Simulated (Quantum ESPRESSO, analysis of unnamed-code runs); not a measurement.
## Vibrations at H_P in BP (F-43m) from displaced atoms (Quantum ESPRESSO)

Aim: the highest vibrational modes at H_P in BP (F-43m), charge 0, from forces under small displacements. Model: a cell of 54 host atoms with 1 P taken out and 1 H put in.

Main program and level: Quantum ESPRESSO 7.5; Quantum ESPRESSO plane-wave DFT, PBE, PseudoDojo 0.4.1 SR PBE standard potentials; relaxation and finite-displacement force constants of a defect supercell.

### Step 1. The starting structure

The cell holds 54 atoms: 27 B, 26 P and 1 H. Its edges and angles: a = 9.646 Å, b = 9.646 Å, c = 9.646 Å, α = 60.0°, β = 60.0°, γ = 60.0°. It derives from BP. Nearest the centre at fractional (0.250, 0.583, 0.583): H10 at 0.01 Å, B17 at 1.94 Å, B29 at 1.96 Å, B33 at 1.96 Å, B35 at 1.98 Å, P16 at 3.20 Å, P26 at 3.20 Å, P6 at 3.21 Å.

The host's cell was relaxed beforehand at this level; the supercell's shortest repeat is 9.6 Å, and it is sampled at the zone centre.

### Step 2. Relaxation

Harmonic modes want a structure without forces; the start is slightly displaced and has no symmetry.

pw.in

```
&CONTROL
  calculation = 'relax'
  prefix = 'pwscf'
  outdir = './tmp'
  pseudo_dir = './pseudo'
  tprnfor = .true.
  disk_io = 'low'
  nstep = 90
  forc_conv_thr = 0.00047
  etot_conv_thr = 0.0001
/
&SYSTEM
  ibrav = 0
  nat = 54
  ntyp = 3
  ecutwfc = 76
  nbnd = 114
  occupations = 'smearing'
  smearing = 'fd'
  degauss = 0.00073499
  nosym = .true.
/
&ELECTRONS
  conv_thr = 5d-08
  electron_maxstep = 100
  mixing_beta = 0.5
/
&IONS
  ion_dynamics = 'bfgs'
/
ATOMIC_SPECIES
B     10.8100 B.upf
P     30.9738 P.upf
H      1.0080 H.upf
CELL_PARAMETERS angstrom
   0.0000000000    6.8208018417    6.8208018417
   6.8208018417    0.0000000000    6.8208018417
   6.8208018417    6.8208018417    0.0000000000
ATOMIC_POSITIONS crystal
B      0.0000257054   -0.0006285770    0.0006312823
P      0.2493889368    0.2484302788    0.2496111717
B      0.0008663187   -0.0019487571    0.3354143556
P      0.2516133044    0.2491715454    0.5827972675
B     -0.0011711975    0.0011068682    0.6657916208
P      0.2472542083    0.2517394238    0.9164563223
B     -0.0013525353    0.3306356079   -0.0014833580
P      0.2491631215    0.5847667642    0.2480495673
B     -0.0031452773    0.3309438661    0.3360675205
H      0.2506635960    0.5829189213    0.5825630762
B      0.0000812185    0.3311001997    0.6655347947
P      0.2511679725    0.5803894670    0.9178317746
B      0.0003665014    0.6650167375    0.0015784089
P      0.2503144218    0.9164925108    0.2499285059
B      0.0029248975    0.6667300324    0.3305758800
P      0.2527774023    0.9141517424    0.5824458468
B      0.0037431229    0.6645998709    0.6673227696
P      0.2520347623    0.9159001341    0.9147957771
B      0.3342186857   -0.0010316343    0.0006164731
P      0.5834384670    0.2484089804    0.2530584004
B      0.3327404656    0.0008727507    0.3329073159
P      0.5837860260    0.2491158420    0.5816066667
B      0.3321490118   -0.0017263211    0.6703695088
P      0.5827276047    0.2462240888    0.9186950361
B      0.3351178353    0.3343132020   -0.0019984510
P      0.5818102061    0.5840459051    0.2508035342
B      0.3348130346    0.3309123389    0.3352041093
P      0.5839221560    0.5824789178    0.5835199087
B      0.3323125908    0.3343287384    0.6652374030
P      0.5858214545    0.5822814550    0.9167430412
B      0.3337211049    0.6655314693    0.0010821018
P      0.5828119758    0.9184709724    0.2505094831
B      0.3332776608    0.6630097168    0.3341514090
P      0.5842469991    0.9137739206    0.5817500757
B      0.3347066843    0.6634642276    0.6702298833
P      0.5847873715    0.9162968411    0.9156643436
B      0.6674066149    0.0008048767   -0.0011928209
P      0.9148713153    0.2516212194    0.2495221381
B      0.6657540917    0.0014840014    0.3319269332
P      0.9188908580    0.2481996868    0.5832468673
B      0.6657881651    0.0006176602    0.6662454053
P      0.9180182438    0.2494463638    0.9128269492
B      0.6680181343    0.3281419290    0.0005103556
P      0.9157614456    0.5859516765    0.2490458421
B      0.6662063424    0.3365407292    0.3304139194
P      0.9147078482    0.5846897675    0.5851474366
B      0.6669781785    0.3354377840    0.6642106438
P      0.9163350397    0.5819203786    0.9168857180
B      0.6673323698    0.6687654537   -0.0034756187
P      0.9179128550    0.9154497812    0.2508780230
B      0.6664549839    0.6656463145    0.3328265846
P      0.9159154929    0.9167582661    0.5832592372
B      0.6691140911    0.6678567710    0.6624448630
P      0.9166165982    0.9174585680    0.9143986195
K_POINTS gamma
```

The run is started by

```bash
> OMP_NUM_THREADS=1 mpirun -n 4 pw.x -in pw.in > pw.out
```

What it wrote:

```text
[shortened: banners, details of potentials and solvers, and blank lines are left out]
     gamma-point specific algorithms are used
     bravais-lattice index     =            0
     lattice parameter (alat)  =      18.2284  a.u.
     unit-cell volume          =    4282.8503 (a.u.)^3
     number of atoms/cell      =           54
     number of atomic types    =            3
     number of electrons       =       212.00
     number of Kohn-Sham states=          114
     kinetic-energy cutoff     =      76.0000  Ry
     charge density cutoff     =     304.0000  Ry
     scf convergence threshold =      5.0E-08
     mixing beta               =       0.5000
     number of iterations used =            8  plain     mixing
     energy convergence thresh.=      1.0E-04
     force convergence thresh. =      4.7E-04
     Exchange-correlation= PBE
                           (   1   4   3   4   0   0   0)
     nstep                     =           90
     crystal axes: (cart. coord. in units of alat)
               a(1) = (   0.000000   0.707107   0.707107 )
               a(2) = (   0.707107   0.000000   0.707107 )
               a(3) = (   0.707107   0.707107   0.000000 )
     PseudoPot. # 1 for B  read from file:
     B.upf
     Pseudo is Norm-conserving + core correction, Zval =  3.0
     PseudoPot. # 2 for P  read from file:
     P.upf
     Pseudo is Norm-conserving + core correction, Zval =  5.0
     PseudoPot. # 3 for H  read from file:
     H.upf
     Pseudo is Norm-conserving, Zval =  1.0
     atomic species   valence    mass     pseudopotential
     B                 3.00    10.81000     B ( 1.00)
     P                 5.00    30.97380     P ( 1.00)
     H                 1.00     1.00800     H ( 1.00)
     No symmetry found
     site n.     atom                  positions (alat units)
         1        B      tau(   1) = (   0.0000019   0.0004646  -0.0004263  )
         2        P      tau(   2) = (   0.3521685   0.3528464   0.3520113  )
         3        B      tau(   3) = (   0.2357958   0.2377863  -0.0007654  )
         4        P      tau(   4) = (   0.5882908   0.5900174   0.3541084  )
[...]
number of k points=     1  Fermi-Dirac smearing, width (Ry)=  0.0007
                       cart. coord. in units 2pi/alat
        k(    1) = (   0.0000000   0.0000000   0.0000000), wk =   2.0000000
     Dense  grid:   191760 G-vectors     FFT dimensions: ( 108, 108, 108)
     starting charge     211.9896, renormalised to     212.0000
     Self-consistent Calculation
     iteration #  1     ecut=    76.00 Ry     beta= 0.50
     total energy              =    -519.62857048 Ry
     estimated scf accuracy    <       3.76331715 Ry
     iteration #  2     ecut=    76.00 Ry     beta= 0.50
     total energy              =    -519.77430098 Ry
     estimated scf accuracy    <       1.03183564 Ry
     iteration #  3     ecut=    76.00 Ry     beta= 0.50
     total energy              =    -520.00090009 Ry
     estimated scf accuracy    <       1.45394427 Ry
[...]
estimated scf accuracy    <       0.03543744 Ry
[... 342 further cycles ...]
     iteration #  6     ecut=    76.00 Ry     beta= 0.50
     total energy              =    -520.38091736 Ry
     estimated scf accuracy    <          2.1E-09 Ry
     iteration #  7     ecut=    76.00 Ry     beta= 0.50
     total energy              =    -520.38091736 Ry
     estimated scf accuracy    <          5.8E-10 Ry
     iteration #  8     ecut=    76.00 Ry     beta= 0.50
     End of self-consistent calculation
          k = 0.0000 0.0000 0.0000 ( 23916 PWs)   bands (ev):
    -6.4894  -4.6767  -4.6765  -4.6620  -4.6542  -4.6293  -4.6286  -4.5999
    -4.3687  -3.9888  -3.9883  -3.9652  -3.9647  -3.9282  -3.3165  -2.2419
    -2.2087  -2.2075  -2.1725  -2.1714  -2.1618  -2.1465  -2.1457  -2.1229
    -2.1075  -2.1067   0.5133   1.0075   1.0081   1.0200   1.0205   1.0365
[...]
the Fermi energy is     9.8350 ev
!    total energy              =    -520.38091736 Ry
     estimated scf accuracy    <          1.3E-10 Ry
     smearing contrib. (-TS)   =       0.00000000 Ry
     internal energy E=F+TS    =    -520.38091736 Ry
     The total energy is F=E-TS. E is the sum of the following terms:
     one-electron contribution =     155.14112388 Ry
     hartree contribution      =      41.17786312 Ry
     xc contribution           =    -176.09054493 Ry
     ewald contribution        =    -540.60935943 Ry
     convergence has been achieved in   8 iterations
     Forces acting on atoms (cartesian axes, Ry/au):
     atom    1 type  1   force =    -0.00039056    0.00009731    0.00009261
     atom    2 type  2   force =    -0.00004532    0.00013954    0.00002727
     atom    3 type  1   force =    -0.00018082   -0.00036151   -0.00024902
     atom    4 type  2   force =     0.00013374   -0.00010640   -0.00005327
[...]
Total force =     0.002329     Total SCF correction =     0.000026
     Energy error            =      1.1E-05 Ry
     Gradient error          =      5.4E-04 Ry/Bohr
     number of scf cycles    =  33
     number of bfgs steps    =  32
     energy             old  =    -520.3809062651 Ry
     energy             new  =    -520.3809173557 Ry
     CASE: energy            _new < energy            _old
     new trust radius        =       0.0060879920 bohr
     new conv_thr            =       0.0000000005 Ry
ATOMIC_POSITIONS (crystal)
B                0.0003007616       -0.0004677290       -0.0002523155
P                0.2518730005        0.2489983300        0.2491658077
B                0.0016331817       -0.0010939242        0.3326491557
P                0.2505159099        0.2512041160        0.5817787524
[...]
Self-consistent Calculation
     iteration #  1     ecut=    76.00 Ry     beta= 0.50
     total energy              =    -520.38092486 Ry
     estimated scf accuracy    <       0.00000538 Ry
     iteration #  2     ecut=    76.00 Ry     beta= 0.50
     total energy              =    -520.38092529 Ry
     estimated scf accuracy    <       0.00000108 Ry
     iteration #  3     ecut=    76.00 Ry     beta= 0.50
     total energy              =    -520.38092540 Ry
     estimated scf accuracy    <       0.00000064 Ry
[...]
estimated scf accuracy    <       0.00000018 Ry
     iteration #  5     ecut=    76.00 Ry     beta= 0.50
     total energy              =    -520.38092554 Ry
     estimated scf accuracy    <       0.00000001 Ry
     iteration #  6     ecut=    76.00 Ry     beta= 0.50
     total energy              =    -520.38092554 Ry
     estimated scf accuracy    <          2.1E-09 Ry
     iteration #  7     ecut=    76.00 Ry     beta= 0.50
     End of self-consistent calculation
          k = 0.0000 0.0000 0.0000 ( 23916 PWs)   bands (ev):
    -6.4895  -4.6767  -4.6766  -4.6620  -4.6543  -4.6292  -4.6286  -4.6001
    -4.3692  -3.9888  -3.9884  -3.9650  -3.9646  -3.9282  -3.3164  -2.2418
    -2.2084  -2.2073  -2.1726  -2.1716  -2.1618  -2.1466  -2.1460  -2.1236
    -2.1075  -2.1066   0.5133   1.0075   1.0081   1.0202   1.0206   1.0366
[...]
the Fermi energy is     9.8348 ev
!    total energy              =    -520.38092554 Ry
     estimated scf accuracy    <          2.4E-10 Ry
     smearing contrib. (-TS)   =       0.00000000 Ry
     internal energy E=F+TS    =    -520.38092554 Ry
     The total energy is F=E-TS. E is the sum of the following terms:
     one-electron contribution =     155.13246828 Ry
     hartree contribution      =      41.18214904 Ry
     xc contribution           =    -176.09075562 Ry
     ewald contribution        =    -540.60478725 Ry
     convergence has been achieved in   7 iterations
     Forces acting on atoms (cartesian axes, Ry/au):
     atom    1 type  1   force =    -0.00014187    0.00000626    0.00004679
     atom    2 type  2   force =    -0.00018685    0.00015978    0.00004420
     atom    3 type  1   force =    -0.00013659   -0.00024272   -0.00026264
     atom    4 type  2   force =     0.00026283   -0.00019629   -0.00002999
[...]
Total force =     0.001927     Total SCF correction =     0.000030
     Energy error            =      8.2E-06 Ry
     Gradient error          =      4.2E-04 Ry/Bohr
     bfgs converged in  34 scf cycles and  33 bfgs steps
     (criteria: energy <  1.0E-04 Ry, force <  4.7E-04 Ry/Bohr)
     End of BFGS Geometry Optimization
     Final energy             =    -520.3809255388 Ry
Begin final coordinates
ATOMIC_POSITIONS (crystal)
B                0.0003007616       -0.0004677290       -0.0002523155
P                0.2518730005        0.2489983300        0.2491658077
B                0.0016331817       -0.0010939242        0.3326491557
P                0.2505159099        0.2512041160        0.5817787524
[...]
End final coordinates
   JOB DONE.
```

Wall time 18 min (4 MPI ranks of Arm Neoverse V1, shared host); peak memory 0.87 GiB.

The steps of the relaxation (22 of 34):

```
step  energy less that of the first step (eV)
   0                                   0.0000
   2                                  -0.8734
   3                                  -0.9861
   5                                  -1.2041
   6                                  -1.3029
   8                                  -1.5176
   9                                  -1.6887
  11                                  -2.1904
  13                                  -2.5634
  14                                  -2.8579
  16                                  -3.3203
  17                                  -3.4891
  19                                  -3.5964
  20                                  -3.6345
  22                                  -3.6621
  24                                  -3.6684
  25                                  -3.6707
  27                                  -3.6736
  28                                  -3.6742
  30                                  -3.6748
  31                                  -3.6750
  33                                  -3.6752
```

The atoms that moved most (Å):

```
atom      dx      dy      dz  length
 H10   0.502  -0.504  -0.516   0.879
 B29  -0.180   0.194  -0.166   0.312
 B33  -0.161  -0.168   0.199   0.306
 B35   0.154   0.141   0.185   0.279
 B17   0.049  -0.077  -0.062   0.111
 B41  -0.029   0.030   0.024   0.048
 B49  -0.017   0.043  -0.001   0.047
  B9  -0.013   0.009   0.043   0.046
```

From the first step to the last the energy fell by 3.675 eV, and the largest move was 0.88 Å (H10).

### Step 3. Displaced atoms

Forces at +u and −u give one row of force constants by a central difference; the threshold is tighter, since small differences of forces are read.

5 atoms, the light atom and those nearest to it (H10, B17, P46, P48 and P52) are moved by ±0.015 Å along x, y and z, one at a time: 30 runs. The first:

pw.in

```
&CONTROL
  calculation = 'scf'
  prefix = 'pwscf'
  outdir = './tmp'
  pseudo_dir = './pseudo'
  tprnfor = .true.
  disk_io = 'low'
/
&SYSTEM
  ibrav = 0
  nat = 54
  ntyp = 3
  ecutwfc = 76
  nbnd = 114
  occupations = 'smearing'
  smearing = 'fd'
  degauss = 0.00073499
  nosym = .true.
/
&ELECTRONS
  conv_thr = 1d-09
  electron_maxstep = 100
  mixing_beta = 0.5
  startingpot = 'file'
  startingwfc = 'file'
/
ATOMIC_SPECIES
B     10.8100 B.upf
P     30.9738 P.upf
H      1.0080 H.upf
CELL_PARAMETERS angstrom
   0.0000000000    6.8208018417    6.8208018417
   6.8208018417    0.0000000000    6.8208018417
   6.8208018417    6.8208018417    0.0000000000
ATOMIC_POSITIONS crystal
B      0.0003007616   -0.0004677290   -0.0002523155
P      0.2518730005    0.2489983300    0.2491658077
[... 7 atom lines left out ...]
H      0.1379462860    0.6199891989    0.6213575815
[... 5 atom lines left out ...]
P      0.2506148591    0.9153246362    0.5816881074
B     -0.0100695426    0.6692565847    0.6698526019
[... 11 atom lines left out ...]
B      0.3475338394    0.2948292865    0.6784020633
[... 3 atom lines left out ...]
B      0.3473742104    0.6780915191    0.2954043061
[... 1 atom line left out ...]
B      0.3472744028    0.6780196714    0.6782844483
[... 18 atom lines left out ...]
P      0.9181489731    0.9159383097    0.9160711747
K_POINTS gamma
```

What it wrote:

```text
[shortened: banners, details of potentials and solvers, and blank lines are left out]
[banner, memory and clock lines left out]
     gamma-point specific algorithms are used
     bravais-lattice index     =            0
     lattice parameter (alat)  =      18.2284  a.u.
     unit-cell volume          =    4282.8503 (a.u.)^3
     number of atoms/cell      =           54
     number of atomic types    =            3
     number of electrons       =       212.00
     number of Kohn-Sham states=          114
     kinetic-energy cutoff     =      76.0000  Ry
     charge density cutoff     =     304.0000  Ry
     scf convergence threshold =      1.0E-09
     mixing beta               =       0.5000
     number of iterations used =            8  plain     mixing
     Exchange-correlation= PBE
                           (   1   4   3   4   0   0   0)
     crystal axes: (cart. coord. in units of alat)
               a(1) = (   0.000000   0.707107   0.707107 )
[...]
The initial density is read from file :
     ./tmp/pwscf.save/charge-density
     Self-consistent Calculation
     iteration #  1     ecut=    76.00 Ry     beta= 0.50
     total energy              =    -520.38070220 Ry
     estimated scf accuracy    <       0.00064701 Ry
     iteration #  2     ecut=    76.00 Ry     beta= 0.50
[...]
total energy              =    -520.38084719 Ry
     estimated scf accuracy    <          2.0E-09 Ry
     iteration # 10     ecut=    76.00 Ry     beta= 0.50
[...]
k = 0.0000 0.0000 0.0000 ( 23916 PWs)   bands (ev):
    -6.4897  -4.6769  -4.6767  -4.6622  -4.6546  -4.6294  -4.6288  -4.6005
[...]
the Fermi energy is     9.8350 ev
!    total energy              =    -520.38084719 Ry
     estimated scf accuracy    <          5.0E-10 Ry
[...]
convergence has been achieved in  10 iterations
     Forces acting on atoms (cartesian axes, Ry/au):
     atom    1 type  1   force =    -0.00019108    0.00002250    0.00006252
[...]
Total force =     0.012045     Total SCF correction =     0.000048
```

It took 30 s on 4 MPI ranks; peak memory 0.9 GiB.

Force on H10 when it is itself moved (eV/Å):

```
move       Fx       Fy       Fz
  −x   0.1603  -0.1092  -0.0991
  +x  -0.1489   0.1131   0.1217
  −y  -0.1074   0.1536   0.1213
  +y   0.1148  -0.1539  -0.0987
  −z  -0.1067   0.1118   0.1614
  +z   0.1141  -0.1081  -0.1430
```

The 30 runs took 16 min together.

### Step 4. The modes

The force constants among the moved atoms are symmetrised, corrected on the diagonal by the sum over all atoms, weighted by the masses and diagonalised.

Frequencies (cm⁻¹): 311, 311, 358, 421, 422, 422, 455, 455, 455, 575, 718, 719, 939, 940, 2700.

The highest, neighbours within 1.3 cm⁻¹ together:

```
mode (cm⁻¹)  modes  mostly on  share
       2700      1        H10   0.92
        940      2        H10   0.76
        719      1        B17   0.59
        718      1        B17   0.59
        575      1        B17   0.58
        455      3  3 P atoms   1.00
        422      3  3 P atoms   0.99
```

With one mass changed (modes that lie mostly on that atom and can be followed):

```
atom  new mass (u)  mode (cm⁻¹)  with the new mass (cm⁻¹)  old over new
 H10         2.014         2700                      1986         1.360
```

### Step 5. What came out

- atoms displaced: 5
- highest modes: 2700, 940 (2 modes), 719, 718 cm⁻¹
- highest mode lies on: H10, share 0.92

The highest mode lies at 2700 cm⁻¹, with a share of 0.92 on H10. In the relaxed cell the nearest neighbours of H10 are B17 at 1.17 Å, P46 at 2.54 Å and P48 at 2.55 Å. Whether the electrons beyond those of H⁺ bind to the hydrogen or fill the cell's lowest conduction state wasn't tested here. A mass of 2.01 u on H10 moves the 2700 cm⁻¹ mode to 1986 cm⁻¹, a ratio of 1.360 against 1.414 for the atom alone on a fixed wall. The host's spectrum isn't part of this session; modes inside it are discrete here only because the other atoms are held. The runs told in this session's steps took 34 min of wall time together, on 4 MPI ranks. Limits: harmonic modes at zero temperature, one cell at the zone centre, and PBE's own bond lengths, which move frequencies by a few per cent; hydrogen in a bridge or a short hydrogen bond is strongly anharmonic, and modes on the outer displaced atoms depend on the cut.

[Logs are printed without paths, hosts, clocks, repeated set-up lines and the standing remarks that a program may print on its own settings, such as how far it seeks lower states.]

[Hosts, paths, dates, database ids (printed as entryN), source tags and the programs' standing remarks are cut or masked in the printed files.]
